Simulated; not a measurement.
# The vacancy V_S in MgSc2S4 (Fd-3m) at charge 0, part 2 of 2

Wanted: the geometry of V_S at charge 0 in MgSc2S4 (Fd-3m), and the states that it brings. We take a cell of 56 host atoms with 1 S taken out.

Plane-wave PAW DFT, PBEsol; relaxation and single points of a defect supercell.

So far: The starting structure; Relaxing the atoms, PBEsol.

## 3. Single point

Level of this step: plane-wave PAW DFT, PBEsol; single point of a neutral defect supercell on the structure relaxed with PBEsol.

Defect states can disperse in a cell of this size, so the energy is taken again at a 2×2×2 shifted mesh, on the relaxed structure. This run also reports how far each state near the gap is spread.

The sampling is now a 2×2×2 shifted mesh.

The input, q0.point/input.yaml:

```yaml
crystal:
  checkpoint: "../q0.relax.run"
  host: checkpoint
basis:
  ecutwfc: 420
  xc_grid: 2
hamiltonian:
  xc: pbesol
kpoints:
  mp_grid: { grid: [2, 2, 2], shift: [0.5, 0.5, 0.5] }
scf:
  occupations: { method: fermi_dirac, width: 0.01 }
  max_iter: 60
output:
  forces: true
  eigenvalues: true
  charged_corrections:
    epsilon: 6.61
    static_epsilon: 15.67
    defect_position: [0.383083, 0.616917, 0.616917]
  eigenstates: { localisation: true }
  populations: true
  band_densities: [{ bands: [v1, v1] }, { bands: [c1, c1] }]
  write_density: true
  write_potential: true
  volumetric_format: npy
checkpoint:
  read: "../q0.relax.run"
  write: "../q0.point.run"
  compress: false
  write_wavefunctions: false
  write_every: 100000
```

The run is started by

```sh
$ dft run input.yaml --threads 4 --pin off --max-ram 7536MiB --backend cpu --events-out ev --progress --plain --runs-dir out
```

Numbers of over 12 decimals in the logs are rounded to 6 here.

The program printed:

```text
[...]
crystal.checkpoint: the structure is that of <dir>, a `relax` run, at its step 7: its result, under pbesol at a charge of 0 e; 55 atoms read, 0 with a starting moment; crystal.structure_sha256 for this input is
[...]
Crystal: 55 atoms, lattice volume = 1184.527 Å³
Basis set: ecut = 420 eV, 23031 PW (Γ), exchange–correlation on 144×144×144 points (8 copies of the dense FFT grid, shifted against one another)
Bands: 276, of which v1, the nominal top of the filled ones, is band 221 counted from 1 (220 counted from 0)
Symmetry: 1 space group operations
[...]
k-points: 4 of 8 (time reversal used)
[...]
Stability of the state it starts from, as read at its close in the unpolarized treatment: not read negative (Ritz values of 1 − χ₀K, real part plus size of imaginary part, from 1.1 to 1.4, by its mixing steps under no symmetry)
[...]
iter 1 solved again at ethr=1.73e-6 eV; its pass at ethr=3.10e-3 eV (dr2=7.66e-3 eV) is discarded
[...]
SCF iter   7: F=-76608.130942 eV  HF=-76608.130942 eV  |F-HF|=8.64e-9  |Δ(HF+E_count)|=   5.60e-8  Δρ=1.61e-6  dr2=5.04e-8  ethr=2.26e-11  ⟨swp⟩=12.2  Hψ=7083  notcnv=0
SCF 1 converged in 7 iterations: F = -76608.130942 eV  dr2 = 5.04e-8
[...]
SCF converged after 7 iterations
Free energy (F): -76608.130942 eV
[...]
Internal energy: -76608.130942 eV  (E = F + TS)
E sigma→0 (E₀):  -76608.130942 eV
Fermi energy:    7.281924 eV
[...]
--- Forces (eV/Å), atoms counted from 1 ---
  atom   1  Mg    -0.00233545    -0.00326520    -0.00540865
  atom   2  Mg     0.01128402    -0.00549788    -0.00439655
  [... 3 atoms left out ...]
  atom   6  Mg     0.01605960    -0.00523912    -0.00295238
  [... 5 atoms left out ...]
  atom  12  Sc     0.03357543    -0.03206616    -0.02954869
  atom  13  Sc     0.03290267    -0.00522019     0.04221911
  [... 4 atoms left out ...]
  atom  18  Sc     0.02985705     0.04165202     0.00569767
  [... 10 atoms left out ...]
  atom  29  S      0.01749144    -0.02468104    -0.01510257
  [... 9 atoms left out ...]
  atom  39  S     -0.00115127    -0.00704071     0.00639208
  atom  40  S      0.00714795    -0.00933931    -0.00869732
  [... 6 atoms left out ...]
  atom  47  S     -0.02499783     0.01098695    -0.00856407
  [... 3 atoms left out ...]
  atom  51  S     -0.02410762    -0.00741414     0.01241949
  [... 2 atoms left out ...]
  atom  54  S     -0.00037126     0.00572044    -0.00594721
  [... 1 atom left out ...]
  max |Σ_I F_I| component: 5.52e-5 eV/Å
--- Band table (eV) ---
[...]
[... further k-points left out ...]
--- Löwdin populations: 55 sites ---
  site symbol       q [e]
     0     Mg      8.5560
     1     Mg      8.5590
  [... 3 atoms left out ...]
     5     Mg      8.9410
  [... 5 atoms left out ...]
    11     Sc     10.2597
    12     Sc     10.2587
  [... 4 atoms left out ...]
    17     Sc     10.2585
  [... 10 atoms left out ...]
    28      S      6.7093
  [... 9 atoms left out ...]
    38      S      6.7046
    39      S      6.7032
  [... 6 atoms left out ...]
    46      S      6.7067
  [... 3 atoms left out ...]
    50      S      6.7067
  [... 2 atoms left out ...]
    53      S      6.7045
  [... 1 atom left out ...]
  spilling = 0.005363 (of n_electrons = 442.000000)
--- Band densities, each state counted as filled ---
  window                                       electrons  max residual (eV)  cut levels
  bands: [v1, v1]                               2.000000             3.4e-9           0
  bands: [c1, c1]                               2.000000             2.4e-4           0
```

Run time: 80 s. Hardware: 4 threads of Arm Neoverse V2, shared host; peak memory 5.2 GiB.

Under PBEsol at a 2×2×2 shifted mesh the largest force component on this structure is 0.06 eV/Å.

States next to the filling edge at the first k-point, on the run's own zero (eigenstates.tsv). The participation number counts the atoms that a state is spread over, of 55; bands count from 0.

```tsv
spin	band	energy (eV)	occupation	participation	largest share on	share
both	215	5.244	2.00	33.4	S41	0.05
both	216	5.294	2.00	26.0	S30	0.09
both	217	5.337	2.00	30.5	S28	0.07
both	218	5.579	2.00	31.6	S41	0.07
both	219	5.589	2.00	32.8	S31	0.06
both	220	6.966	2.00	7.5	Mg6	0.29
both	221	7.635	0.00	36.9	Sc11	0.05
both	222	7.718	0.00	29.2	Sc20	0.06
both	223	7.726	0.00	28.8	Sc23	0.06
both	224	7.888	0.00	28.1	Sc20	0.06
both	225	7.920	0.00	30.8	Sc23	0.05
```

Under PBEsol at the first k-point of a 2×2×2 shifted mesh, the highest filled state is spread over 7 of 55 atoms, and the lowest empty one, 0.67 eV above it, is spread over 37 of 55 atoms.

Valence electrons by atom (Löwdin), nearest atoms first, with the excess over far atoms of the same element, which can also hold differences between inequivalent host sites (the log counts sites from 0):

```tsv
atom	distance from the centre (Å)	electrons	excess
Mg6	1.83	8.941	0.384
Sc12	2.59	10.260	0.083
Sc18	2.61	10.259	0.082
Sc13	2.61	10.259	0.082
S39	3.40	6.705	0.001
S54	3.41	6.705	0.001
S40	3.42	6.703	-0.001
S47	3.75	6.707	0.003
```

Smooth density of the highest filled band in the ac plane at fractional y = 0.617, through the centre, with atoms of Sc and S within 0.45 Å of it.

Ten steps, logarithmic in the rise over the least value, from '0' (0.000 Å⁻³) to '9' (0.082 Å⁻³), each cell a mean:
```
445421110111110011001222221123
455423310011100023213333343344
344245410122210024314433345543
123455312344432013312322355542
113443135666654211220001222331
111111457788776530121000110011
100014578899887651441000110121
110135688999998874776521331333
211235689999999987899832441453
211135678999999886777622441343
110124568899988763452102321122
000012457889887641232111110001
011110245789875412332100000000
013332012468742123421000000000
002223213688753343133210000000
012321112489743331355421000000
123442000389611210244321000000
123431000144301100123221100000
123321000122221000011111111000
123443111344431000000011232111
123554100122220000000001221121
013554200234310000000000111111
134443211344421000000000012110
334321111233321000000001111012
```
Columns run along a (10.6 Å), rows up along c (10.6 Å). Atoms in or near the plane, at fractional coordinates: Sc at (0.12, 0.12), Sc at (0.63, 0.63), Sc at (0.37, 0.37), Sc at (0.88, 0.87), S at (0.88, 0.12), S at (0.37, 0.13), S at (0.87, 0.63), S at (0.12, 0.88), S at (0.61, 0.39), S at (0.13, 0.37), S at (0.63, 0.87).

Smooth density of the lowest empty band in the ac plane at fractional y = 0.617, through the centre, with atoms of Sc and S within 0.45 Å of it.

Ten steps, logarithmic in the rise over the least value, from '0' (0.00 × 1e-2 Å⁻³) to '9' (3.99 × 1e-2 Å⁻³), each cell a mean:
```
211133210001223333311234542443
112232100000122334432335677874
122123210000011234423333589972
332145421000000012222211488864
321244421100000112322112454665
210123221111112233311222212444
100011111112223345423321112332
000000011222233456776421123321
000000012223333347998422222321
211000012233333469987543224443
322100012333333456545542113443
332100123333333332233321002333
333210234444543211233210001233
344422235667863112222000001222
234422334689962232122110011111
012212211589853332244322111000
123321123466654321233332211000
233311222223443210022333221001
345412221112322100012233321012
457765311122210000111223342223
237997212222322111111112332232
258987543323543221110000122221
357656543213443332110001233112
333134432101333333210012332123
```
Columns run along a (10.6 Å), rows up along c (10.6 Å). Atoms in or near the plane, at fractional coordinates: Sc at (0.12, 0.12), Sc at (0.63, 0.63), Sc at (0.37, 0.37), Sc at (0.88, 0.87), S at (0.88, 0.12), S at (0.37, 0.13), S at (0.87, 0.63), S at (0.12, 0.88), S at (0.61, 0.39), S at (0.13, 0.37), S at (0.63, 0.87).

Valence density in the ac plane at fractional y = 0.617, through the centre, with atoms of Sc and S within 0.45 Å of it. It is the smooth field of the valence electrons, not physical close to the nuclei.

Values in e/Å³, 13 rows by 16 columns, each cell a mean:
```
0.3 0.7 0.8 0.3 0.1 0.0 0.0 0.1 0.2 0.5 0.6 0.3 0.1 0.9 1.4 0.3
0.6 0.9 0.8 0.6 0.1 0.0 0.0 0.0 0.3 1.0 0.8 0.8 0.4 4.0 5.9 1.1
0.2 0.6 0.7 0.3 0.1 0.0 0.0 0.0 0.2 0.7 0.9 0.4 0.2 0.9 1.4 0.3
0.1 0.1 0.1 0.1 0.1 0.1 0.1 0.0 0.1 0.5 0.8 0.2 0.2 0.6 0.6 0.2
0.1 0.0 0.0 0.0 0.1 0.1 0.1 0.1 0.3 3.7 5.3 1.0 0.6 0.9 0.9 0.5
0.1 0.0 0.0 0.0 0.1 0.1 0.1 0.1 0.1 1.5 2.3 0.4 0.3 0.8 0.8 0.3
0.1 0.2 0.2 0.1 0.1 0.1 0.2 0.1 0.2 0.5 0.5 0.2 0.1 0.1 0.1 0.1
0.3 0.9 0.9 0.6 0.4 2.9 3.4 0.5 0.6 0.9 0.9 0.4 0.1 0.0 0.0 0.0
0.3 0.9 0.9 0.7 0.4 3.5 4.0 0.5 0.5 0.9 0.8 0.3 0.1 0.0 0.0 0.0
0.1 0.4 0.5 0.2 0.2 0.4 0.4 0.1 0.1 0.2 0.2 0.1 0.1 0.1 0.1 0.1
0.2 1.6 2.2 0.3 0.4 0.9 0.9 0.4 0.1 0.0 0.0 0.0 0.2 0.7 0.8 0.5
0.5 4.1 5.3 0.8 0.5 0.9 0.9 0.5 0.1 0.0 0.0 0.0 0.3 0.9 0.7 0.8
0.2 0.6 0.7 0.2 0.1 0.3 0.4 0.2 0.1 0.1 0.1 0.1 0.1 0.5 0.7 0.3
```
Columns run along a (10.6 Å), rows up along c (10.6 Å). Atoms in or near the plane, at fractional coordinates: Sc at (0.12, 0.12), Sc at (0.63, 0.63), Sc at (0.37, 0.37), Sc at (0.88, 0.87), S at (0.88, 0.12), S at (0.37, 0.13), S at (0.87, 0.63), S at (0.12, 0.88), S at (0.61, 0.39), S at (0.13, 0.37), S at (0.63, 0.87).

## 4. What came out

- charge: 0
- total moment: none, the run has no spin polarisation
- energy gained in the first finished relaxation of this state as set up: 0.73 eV, from the randomly displaced start
- largest displacement from the ideal sites: 0.62 Å
- atoms nearest to the centre: Mg 1.83, Sc 2.59, Sc 2.61, Sc 2.61, S 3.40, S 3.41, S 3.42 Å
- highest filled state at the first k-point: spread over 7 of 55 atoms
- lowest empty state at the first k-point: 0.67 eV above it, spread over 37 of 55 atoms

**Reading.** At charge 0 the cell relaxes by 0.73 eV from its start (a figure that depends in part on that start) in its first finished relaxation; after the last one (PBEsol) atoms stand up to 0.62 Å from the ideal sites; at the first k-point the highest filled state is spread over 7 of 55 atoms and the lowest empty one lies 0.67 eV above it. place-levels (PBEsol) holds charge 0 at 0 μB (lowest) and 2 μB (0.23 eV over the lowest), and puts (+1/0) at 1.52 eV (no change of the lowest state) and (0/−1) at 1.47 eV (with band filling) (no change of the lowest state) above the valence top, with a gap of 1.46 eV. The energy fell by 0.726 eV from the randomly displaced start; against the sites as typed, Mg6 ends farthest off, by 0.62 Å, once the mean shift is taken out. Limits: PBEsol makes the gap too small and tends to spread out bound carriers.

[Logs are printed without paths, hosts, clocks, repeated set-up lines and the standing remarks that a program may print on its own settings, such as how far it seeks lower states.]

[Hosts, paths, dates, database ids (printed as entryN), source tags and the programs' standing remarks are cut or masked in the printed files.]

[A defect's name tells the site on which it was built; relaxed atoms can leave that site.]

[For some hosts the program warned that the k-mesh of the response run may be too coarse for force constants and the static dielectric constant; such warnings are not shown here.]
